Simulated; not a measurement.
## The valence band of CmBi as photoemission sees it

Aim: the valence spectrum of CmBi from He I to hard X-rays, and which orbitals make each feature.

Main program and level: unnamed code; DFT, PBE, plane-wave PAW, default files, scalar-relativistic, in the first sound run; inputs show where later runs differ.

In doubt: an open 5f shell, unless half filled, can sit in one of many states, so energies may not be the lowest and differences between runs may mislead.

### Step 1. Set-up

It takes space group Fm-3m (No. 225, cubic). The conventional cell has a = 6.328 Å, b = 6.328 Å, c = 6.328 Å, α = 90.00°, β = 90.00°, γ = 90.00°. Nearest to Cm lie 6 Bi at 3.16 Å. Nearest to Bi lie 6 Cm at 3.16 Å. Farther neighbours are not listed.

### Step 2. The base run

The base run gives the projected DOS, from which the spectra are built. The DOS is taken on a denser mesh than the density.

The input, input.yaml:

```yaml
crystal:
  lattice:
    - [0.0, 3.164, 3.164]
    - [3.164, 0.0, 3.164]
    - [3.164, 3.164, 0.0]
  atoms:
    - { symbol: Cm, position: [0.5, 0.5, 0.5], spin: 7.0 }
    - { symbol: Bi, position: [0.0, 0.0, 0.0] }
magnetization:
  spin_polarized: true
kpoints:
  mp_grid: { grid: [10, 10, 10] }
  band_path:
    path:
      - [[0.0, 0.0, 0.0], [0.5, 0.0, 0.5], [0.625, 0.25, 0.625]]
      - [[0.375, 0.375, 0.75], [0.0, 0.0, 0.0], [0.5, 0.5, 0.5], [0.5, 0.25, 0.75], [0.5, 0.0, 0.5]]
    npoints: 15
scf:
  occupations: { method: fermi_dirac, width: 0.05 }
  n_extra_bands: 8
hamiltonian:
  xc: pbe
  pseudopotentials: { kind: paw }
output:
  forces: true
  stress: true
  dos:
    projected: true
    de: 0.05
    e_range: [-28, 12]
    nscf_kmesh: { grid: [18, 18, 18] }
  fatbands: true
```

Command:

```bash
dft run input.yaml --threads 2 --pin off --max-ram 4096MiB --backend cpu --events-out ev --progress --plain --runs-dir out
```

Numbers of over 12 decimals in the logs are rounded to 6 here.

Output:

```text
Cm: projections on atomic orbitals take those of the free atom [Xe 4f14 5d10] 5f7 6s2 6p6 6d1 7s2, of charge +0.00 (hamiltonian.pseudopotentials.projection_atoms); the dataset's partial waves leave at most 1.5e-4 of an orbital's norm unspanned inside its sphere
scf.n_extra_bands = 8 over 17 filled bands (N_el = 33.0): the run solves 25 bands
Engine: dft, aarch64-unknown-linux-gnu
Pseudopotentials: kind: paw
Pseudopotential: Cm, paw, valence charge 18, recommended cutoff 420 eV (normal), Cm.paw
Pseudopotential: Bi, paw, valence charge 15, recommended cutoff 420 eV (normal), Bi.paw
Functional definition: PBE
  parameter kappa = 0.804
  parameter beta = 0.066725
  exchange = pbe_x(kappa = kappa, mu = beta*pi^2/3)
  correlation = pbe_c(beta = beta)
Crystal: 2 atoms, lattice volume = 63.349 Å³
Basis set: ecut = 420 eV, 1243 PW (Γ), exchange–correlation on 60×60×60 points (8 copies of the dense FFT grid, shifted against one another)
Bands: 25, of which v1, the nominal top of the filled ones, is band 17 counted from 1 (16 counted from 0)
Symmetry: 48 space group operations
Space group: Fm-3m (ITA 225), of the structure as read, at distance tolerance 4.0e-5 Å
Magnetic group: BNS 225.116 (UNI 1618), of the structure as read, at distance tolerance 4.0e-5 Å
k-points: 47 of 1000
Non-local potential: Cm, projectors of the file, l = 0: 3, l = 1: 2, l = 2: 2, l = 3: 3
Non-local potential: Bi, projectors of the file, l = 0: 2, l = 1: 2, l = 2: 2, l = 3: 2
PAW form: soft (Blöchl's): semilocal exchange-correlation on the pseudo side does not see the compensation charge
PAW one-centre angular grid: Cm, 590 points (default); XC on 64 Gauss nodes
PAW one-centre angular grid: Bi, 590 points (default); XC on 64 Gauss nodes
Initial density: superposition of atomic densities (chi_scale 0.1, normalization cell)
Starting moments: Σ|m| = 7 μB on 1 of 2 sites
Initial wavefunctions: pseudopotential atomic-orbital guess
Functional: x = pbe(κ = 0.804, μ = 0.219515), c = pbe(β = 0.066725)
iter 1 solved again at ethr=1.23e-3 eV; its pass at ethr=3.10e-3 eV (dr2=4.07e-1 eV) is discarded
SCF iter   1: F=—  HF=-28592.333543 eV  |F-HF|=—  |Δ(HF+E_count)|=         —  Δρ=1.27e-2 (↑1.03e-2 ↓1.27e-2)  dr2=4.06e-1  dr2_m=6.91e-3  M=6.982 μB ∫|m|=7.084 μB  β_m=0.30  ethr=1.23e-3  ⟨swp⟩=1.0  Hψ=12716  notcnv=0
Mixer restart at iter 1: flushing history
preconditioner: auto → Kerker (q_TF=auto, 2.447 Å⁻¹)  [metal: Δε(μ)=0.084 eV  Ē_g=15.406 eV  σ=0.050 eV  W_gap=0.40  n_scr=14 (ndim 8)  ℏωp=26.0 eV  f_vac=0.000  D(μ)=0.19/eV (n_scr^D=0)]
spin=Collinear: Kerker preconditioning applied to the charge; magnetization (m = ρ↑ − ρ↓) channel mixes plain (no charge-response kernel on spin).
SCF iter   2: F=—  HF=-28592.305704 eV  |F-HF|=—  |Δ(HF+E_count)|=   2.78e-2  Δρ=9.87e-3 (↑8.01e-3 ↓9.87e-3)  dr2=2.54e-1  dr2_m=3.98e-3  M=6.982 μB ∫|m|=7.095 μB  β_m=0.65  ethr=1.23e-3  ⟨swp⟩=1.0  Hψ=2355  notcnv=0
SCF iter   3: F=—  HF=-28592.272376 eV  |F-HF|=—  |Δ(HF+E_count)|=   3.33e-2  Δρ=1.93e-3 (↑1.24e-3 ↓1.93e-3)  dr2=4.62e-3  dr2_m=3.01e-4  M=6.981 μB ∫|m|=7.131 μB  β_m=0.82  ethr=7.68e-4  ⟨swp⟩=2.4  Hψ=3956  notcnv=0
SCF iter   4: F=—  HF=-28592.279104 eV  |F-HF|=—  |Δ(HF+E_count)|=         —  Δρ=1.15e-3 (↑4.96e-4 ↓1.15e-3)  dr2=1.83e-3  dr2_m=8.16e-5  M=6.981 μB ∫|m|=7.124 μB  β_m=0.82  ethr=1.40e-5  ⟨swp⟩=2.2  Hψ=4125  notcnv=0
Mixer restart at iter 4: flushing history
SCF iter   5: F=—  HF=-28592.280249 eV  |F-HF|=—  |Δ(HF+E_count)|=   1.14e-3  Δρ=5.97e-4 (↑4.38e-4 ↓5.97e-4)  dr2=2.97e-4  dr2_m=1.18e-4  M=6.981 μB ∫|m|=7.121 μB  β_m=0.91  ethr=5.55e-6  ⟨swp⟩=2.0  Hψ=3970  notcnv=0  defer=1
SCF iter   6: F=—  HF=-28592.280384 eV  |F-HF|=—  |Δ(HF+E_count)|=   1.35e-4  Δρ=2.76e-4 (↑1.38e-4 ↓2.76e-4)  dr2=1.78e-4  dr2_m=3.84e-6  M=6.981 μB ∫|m|=7.120 μB  β_m=0.96  ethr=9.01e-7  ⟨swp⟩=2.0  Hψ=3414  notcnv=0  defer=3
SCF iter   7: F=—  HF=-28592.280377 eV  |F-HF|=—  |Δ(HF+E_count)|=   7.06e-6  Δρ=9.34e-5 (↑7.77e-5 ↓9.34e-5)  dr2=1.48e-5  dr2_m=9.04e-8  M=6.981 μB ∫|m|=7.120 μB  β_m=0.98  ethr=5.40e-7  ⟨swp⟩=2.0  Hψ=3910  notcnv=0  defer=20
SCF iter   8: F=—  HF=-28592.280391 eV  |F-HF|=—  |Δ(HF+E_count)|=   1.37e-5  Δρ=2.16e-5 (↑1.79e-5 ↓2.16e-5)  dr2=1.51e-6  dr2_m=4.26e-8  M=6.981 μB ∫|m|=7.120 μB  β_m=0.99  ethr=4.50e-8  ⟨swp⟩=2.0  Hψ=3887  notcnv=0  defer=20
SCF iter   9: F=—  HF=-28592.280391 eV  |F-HF|=—  |Δ(HF+E_count)|=   3.49e-7  Δρ=5.05e-6 (↑3.60e-6 ↓5.05e-6)  dr2=5.33e-8  dr2_m=1.91e-9  M=6.981 μB ∫|m|=7.120 μB  β_m=0.99  ethr=4.58e-9  ⟨swp⟩=2.0  Hψ=3040  notcnv=0  defer=20
SCF iter  10: F=-28592.280392 eV  HF=-28592.280392 eV  |F-HF|=3.86e-10  |Δ(HF+E_count)|=   4.51e-8  Δρ=1.47e-6 (↑6.32e-7 ↓1.47e-6)  dr2=2.42e-9  dr2_m=1.90e-10  M=6.981 μB ∫|m|=7.120 μB  ethr=1.62e-10  ⟨swp⟩=3.6  Hψ=7797  notcnv=0
SCF 1 converged in 10 iterations: F = -28592.280392 eV  dr2 = 2.42e-9
  greatest PAW one-centre occupation: 0.994 electrons in one spin orbital (limit 2), on the Cm atom at site 0 (counted from 0), in its partial waves of l = 0
the search or the solves at the SCF's close seem to have found levels that the self-consistency loop had missed (the run counts 3). By its estimate they hold under 1e-12 electrons; where the run keeps them, the occupations were computed again with them
NSCF: frozen V_eff on 92 k-points
NSCF: frozen V_eff on 195 k-points
SCF converged after 10 iterations
Magnetization: 6.9812 μB (19.9906 up, 13.0094 down)
Absolute magnetization: 7.1217 μB (∫|ρ↑−ρ↓|, with the PAW one-centre terms)
Spin contamination: 0.0364 ħ² per cell (⟨S²⟩ above its minimum at these occupations)
Per-site moments (μB) at R_I (Å): [(6.780098, 1.305150), (-0.061371, 1.305150)]
Free energy (F): -28592.280392 eV
Harris-Foulkes:  -28592.280392 eV  (|F-HF|=3.86e-10)
Internal energy: -28592.277989 eV  (E = F + TS)
E sigma→0 (E₀):  -28592.279190 eV
Entropy (-TS):   -0.002403 eV (-1.201 meV/atom)
Fermi energy:    12.892635 eV
--- Per-component energies (eV) ---
  E_band       = -75.638003
  E_kinetic    = 661.923483
  E_local      = -3351.815361  (includes V_loc(G=0)·N_el)
  E_nonlocal   = 1341.522326
  E_hartree    = 1187.807937
  E_xc         = -326.937246
  E_vxc        = -336.346323  (∫ρ·V_xc dr)
  E_paw        = -24571.375752  (= ΣΔE_a)
  E_vpaw       = -766.539463  (= ΣTr[D̂ρ^β])
  E_aug_tail   = -0.000440  (compensation charges beyond the density's cutoff)
  E_ewald      = -3533.402935
  E_smearing   = -0.002403  (= −TS)
  E_closure    = -0.000000  (closes the sum)
  Σ components = -28592.280392   (vs F -28592.280392, Δ=0.00e0)
--- Forces (eV/Å), atoms counted from 1 ---
  atom   1  Cm     0.00000000    -0.00000000    -0.00000000
  atom   2  Bi    -0.00000000    -0.00000000    -0.00000000
  max |Σ_I F_I| component: 4.33e-29 eV/Å
--- Stress (GPa, compression-positive) ---
        3.397365      -0.000000       0.000000
       -0.000000       3.397365       0.000000
       -0.000000       0.000000       3.397365
  P = ⅓ Tr σ = 3.3974 GPa (33.974 kbar)
--- Band table (eV; the first three rows and the last of 94) ---
  k-point 0 ↑: bands = [... 13 lower, 9.5999, 9.7321, 9.7321, 9.7321, 13.7460, 13.7460, 13.7460, 14.2344, ... 4 higher]
  k-point 1 ↑: bands = [... 13 lower, 9.6063, 9.7219, 9.7219, 9.7327, 12.5785, 13.1689, 13.1689, 14.0270, ... 4 higher]
  k-point 2 ↑: bands = [... 13 lower, 9.6233, 9.6970, 9.6970, 9.7342, 11.1618, 12.2414, 12.2414, 14.1774, ... 4 higher]
  k-point 46 ↓: bands = [... 13 lower, 13.3178, 13.4007, 13.4731, 13.4909, 13.5621, 13.6109, 13.7548, 15.6655, ... 4 higher]
```

Wall time 16 s (2 threads of Arm Neoverse V2, shared host); peak memory 0.52 GiB.

Reading the cycles: dr2 is the Hartree energy of the density residual (eV), the measure of convergence; HF is the Harris–Foulkes estimate of the energy, which meets the free energy F at convergence.

Numbers from this step:

```yaml
free_energy: -28592.2804 eV
energy_at_zero_smearing: -28592.2792 eV
smearing_term_ts: 0.002403 eV
fermi_energy: 12.89 eV
magnetization: 6.981 μB
absolute_magnetization: 7.122 μB
site_moments: 6.780, -0.06137 μB
symmetry_operations: 48
pressure: 3.397 GPa
zero_of_energy: Fermi level
share_of_occupied_states_in_no_projected_shell: 0.0011 of the occupied states in the window
dos_at_the_fermi_level: 0.2862 states/eV/cell
```

The electronic bands at the labelled points (eV, zero at the Fermi level; # counts the bands kept):

```
          point  up #9  up #10  up #11  up #12  down #2  down #5  down #6  down #7
              Γ   0.84    0.84    0.84    1.33    -0.55     0.41     0.75     0.75
0.47 of the way  -2.49   -0.23   -0.23   -0.03    -2.70     0.28     0.62     0.62
              X  -2.55   -0.78   -0.17   -0.17    -2.24    -0.09     0.54     0.55
0.53 of the way  -2.52   -1.65   -0.59    0.10    -2.21     0.15     0.54     0.55
              U  -2.65   -2.43   -1.20    0.71    -2.65     0.36     0.53     0.54
      jump to K  -2.65   -2.43   -1.20    0.71    -2.65     0.36     0.53     0.54
0.53 of the way  -2.52   -1.38   -1.18    1.46    -2.95     0.38     0.57     0.61
              Γ   0.84    0.84    0.84    1.33    -0.55     0.41     0.75     0.75
0.47 of the way  -2.14   -0.94   -0.94    1.35    -2.53     0.37     0.61     0.61
              L  -3.16   -2.09   -2.09    2.74    -4.38     0.40     0.52     0.52
0.47 of the way  -3.18   -2.12   -1.80    2.06    -3.76     0.45     0.50     0.54
              W  -2.34   -2.20   -2.20    2.37    -2.47     0.46     0.46     0.57
0.47 of the way  -2.48   -1.65   -1.62    1.03    -2.17     0.29     0.52     0.56
              X  -2.55   -0.78   -0.17   -0.17    -2.24    -0.09     0.54     0.55
```

Of the projections kept (Cm s, Cm d, Cm f, Bi s, Bi p, not projected), the largest for each band there; the rest of the weight can lie on other orbitals:

```csv
point,up #9,up #10,up #11,up #12,down #2,down #5,down #6,down #7
Γ,Cm d 0.99,Cm d 0.99,Cm d 0.99,Bi p 0.93,Cm f 0.56,Cm f 0.97,Cm f 1.00,Cm f 1.00
X,Bi p 0.93,Cm d 0.99,Bi p 0.89,Bi p 0.89,Bi p 0.92,Cm d 0.98,Cm f 0.99,Cm f 0.99
U,Bi p 0.36,Bi p 0.75,Bi p 0.58,Cm d 0.69,Bi p 0.60,Cm f 0.71,Cm f 0.98,Cm f 0.98
K,Bi p 0.36,Bi p 0.75,Bi p 0.58,Cm d 0.69,Bi p 0.60,Cm f 0.71,Cm f 0.98,Cm f 0.98
Γ,Cm d 0.99,Cm d 0.99,Cm d 0.99,Bi p 0.93,Cm f 0.56,Cm f 0.97,Cm f 1.00,Cm f 1.00
L,Cm f 0.99,Cm d 0.56,Cm d 0.56,Cm d 0.66,Bi p 0.52,Cm f 0.93,Cm f 0.99,Cm f 0.99
```

The DOS has structure finer than the step of the table below, so its rows give means over 1 eV, whole bins alone (the curve runs from -24.0 to 1.43 eV). Peaks (eV: height): total -22.1: 45.7, -19.4: 10.8, -3.3: 33.6, 0.6: 18.7; Cm 5f -3.3: 32.4, 0.6: 18.0; Bi 6p -3.4: 0.790, -3.0: 0.870, -1.6: 2.50; Cm 6d -10.3: 0.808, -1.6: 1.73, 0.3: 0.806, 0.8: 0.665; Bi 6s -10.3: 3.57.

* holds the states left over by the projection beside any projected weight of its own. The DOS by E, zero at the Fermi level; means over each step; 7 of 9 lines; values in states/eV/cell:

| E (eV) | total | Cm 5f | Bi 6p | Cm 6d | Bi 6s | Cm 7s | Cm 7p* |
| --- | --- | --- | --- | --- | --- | --- | --- |
| -23 | 0.336 | 6.3e-5 | 0.00104 | 2.6e-4 | 2.9e-4 | 6.7e-5 | 0 |
| -22 | 12.6 | 0.00132 | 0.0463 | 0.0233 | 0.00918 | 0.00577 | 0 |
| -21 | 0.0184 | 0 | 1.3e-5 | 5.6e-6 | 0 | 1.2e-6 | 0 |
| -20 | 0.490 | 0 | 0.0126 | 0.00327 | 0.00835 | 0.00149 | 0 |
| -19 | 2.51 | 4.9e-5 | 0.0491 | 0.00810 | 0.00858 | 0.00297 | 0 |
| -18 | 0 | 0 | 0 | 0 | 0 | 0 | 0 |
| -17 | 0 | 0 | 0 | 0 | 0 | 0 | 0 |
| -16 | 0 | 0 | 0 | 0 | 0 | 0 | 0 |
| -15 | 0 | 0 | 0 | 0 | 0 | 0 | 0 |
| -14 | 0 | 0 | 0 | 0 | 0 | 0 | 0 |
| -13 | 0 | 0 | 0 | 0 | 0 | 0 | 0 |
| -12 | 0 | 0 | 0 | 0 | 0 | 0 | 0 |
| -11 | 0.498 | 0.00143 | 0.00615 | 0.0356 | 0.350 | 0.0957 | 0.00897 |
| -10 | 1.50 | 0.00786 | 0.00805 | 0.230 | 1.17 | 0.0490 | 0.0360 |
| -9 | 0 | 0 | 0 | 0 | 0 | 0 | 0 |
| -8 | 0 | 0 | 0 | 0 | 0 | 0 | 0 |
| -7 | 0 | 0 | 0 | 0 | 0 | 0 | 0 |
| -6 | 0 | 0 | 0 | 0 | 0 | 0 | 0 |
| -5 | 0.0238 | 4.7e-4 | 0.0115 | 0.00629 | 1.5e-4 | 0.00517 | 1.5e-4 |
| -4 | 1.16 | 0.367 | 0.439 | 0.174 | 0.0125 | 0.162 | 0.00894 |
| -3 | 7.54 | 6.48 | 0.648 | 0.217 | 0.0218 | 0.142 | 0.0269 |
| -2 | 2.45 | 0.123 | 1.36 | 0.854 | 0.0170 | 0.0324 | 0.0595 |
| -1 | 1.68 | 0.202 | 0.886 | 0.546 | 0.00731 | 0.0105 | 0.0299 |
| 0 | 1.74 | 1.30 | 0.105 | 0.298 | 0.00165 | 0.00616 | 0.0319 |

This run's widths, added to any smearing of the DOS itself: Gaussian 0.15 eV, Lorentzian 0.1 eV plus 0.08 an eV of depth. Table of intensity by binding energy, zero at the Fermi level; values in % of the maximum within 13 eV:

```csv
binding energy (eV),21.2 eV,100 eV,1486.7 eV,9251.7 eV
0,5.67,0.596,0.746,2.28
2,63.1,4.18,5.58,21.0
4,21.9,9.25,9.68,14.7
6,1.14,0.631,0.719,1.64
8,0.903,0.273,0.408,1.91
10,10.2,0.381,1.36,14.6
12,-,0.221,0.492,3.61
14,-,0.268,0.544,3.42
16,-,0.445,0.927,6.20
18,-,1.10,2.39,19.5
20,-,3.39,7.31,55.0
22,-,14.5,30.1,149
```

Maxima picked by a test of local sharpness, so broad peaks and shoulders can be missing; peaks within 0.45 eV of a curve's cut are left out. Valence peaks, by row:

```csv
photon energy (eV),binding energy (eV),height (% of the maximum within 13 eV),main shell,its share (%)
21.2,10.3,13.38,Cm 6d,51.78
21.2,3.25,74.29,Cm 5f,66.15
21.2,1.65,100,Cm 6d,51.73
100,22.05,14.62,Bi 5d,92.4
100,3.25,100,Cm 5f,99.77
1487,22.05,30.28,Bi 5d,91.02
1487,3.25,100,Cm 5f,99.1
1487,1.65,6.417,Cm 5f,53.3
9252,22.05,150,Bi 5d,72.87
9252,19.5,60.9,Cm 6p,76.75
9252,10.3,18.65,Bi 6s,83.79
9252,3.25,100,Cm 5f,91.15
9252,1.65,30.19,Bi 6p,56.96
```

Recipe: projected DOS times atomic cross section and asymmetry factor (unpolarised light, 90° from the beam), occupied states only, Fermi edge at 20 K, a Lorentzian width of 0.1 eV growing by 0.08 eV per eV of binding energy, and a resolution of 0.15 eV. Curves are cut 10 eV under the photon energy, above any shell that the free atom's threshold puts out of reach, or at the lower edge of the window: 11.2 eV at 21.2 eV, 24 eV at 100 eV, 24 eV at 1486.7 eV and 24 eV at 9251.7 eV. A star in tables and legends marks shells that hold the states left over by the projection (0.1 % of the filled ones), a stand-in for orbitals that the files don't project on. Matrix elements of the solid and inelastic losses aren't modelled, nor non-dipole terms, which matter above 3 keV.

How the area divides among the shells (%):

| shell | 21.2 eV | 100 eV | 1486.7 eV | 9251.7 eV |
| --- | --- | --- | --- | --- |
| Cm 6p | 0.0 | 4.9 | 8.3 | 32.3 |
| Cm 6d | 39.3 | 0.6 | 1.4 | 2.2 |
| Cm 5f | 16.8 | 62.1 | 42.7 | 10.2 |
| Bi 6s | 4.7 | 0.2 | 1.1 | 4.1 |
| Bi 6p | 38.6 | 0.4 | 1.6 | 4.8 |
| Bi 5d | 0.0 | 31.8 | 44.9 | 46.0 |

Cross sections used, in Mb an electron:

```
shell  21.2 eV  100 eV  1486.7 eV  9251.7 eV
Cm 6p        -    0.12     0.0013     5.3e-5
Cm 6d      3.0   0.034     5.7e-4     1.0e-5
Cm 5f     0.31     1.3     0.0053     1.5e-5
Bi 6s     0.44   0.016     5.5e-4     2.3e-5
Bi 6p      1.4   0.019     3.6e-4     1.3e-5
Bi 5d        -    0.42     0.0041     4.9e-5
```

At this lattice the functional leaves a pressure of 3.4 GPa, which widens the bands against the functional's own equilibrium. At the Fermi level the DOS is 0.29 states/eV a cell, and on the broadened curves Cm 6d holds 59 % of the total there.

(Continued in part 2 of 4.)

[Logs are printed without paths, hosts, clocks, repeated set-up lines and the standing remarks that a program may print on its own settings, such as how far it seeks lower states.]

[Hosts, paths, dates, database ids (printed as entryN), source tags and the programs' standing remarks are cut or masked in the printed files.]

[Maps of the electrostatic potential energy from the program leave out the sawtooth potential of an applied field or a dipole correction, so their vacuum need not be flat; work functions include it.]

[Peak lists hold at most the 14 tallest peaks of each spectrum; further lines can be left out.]
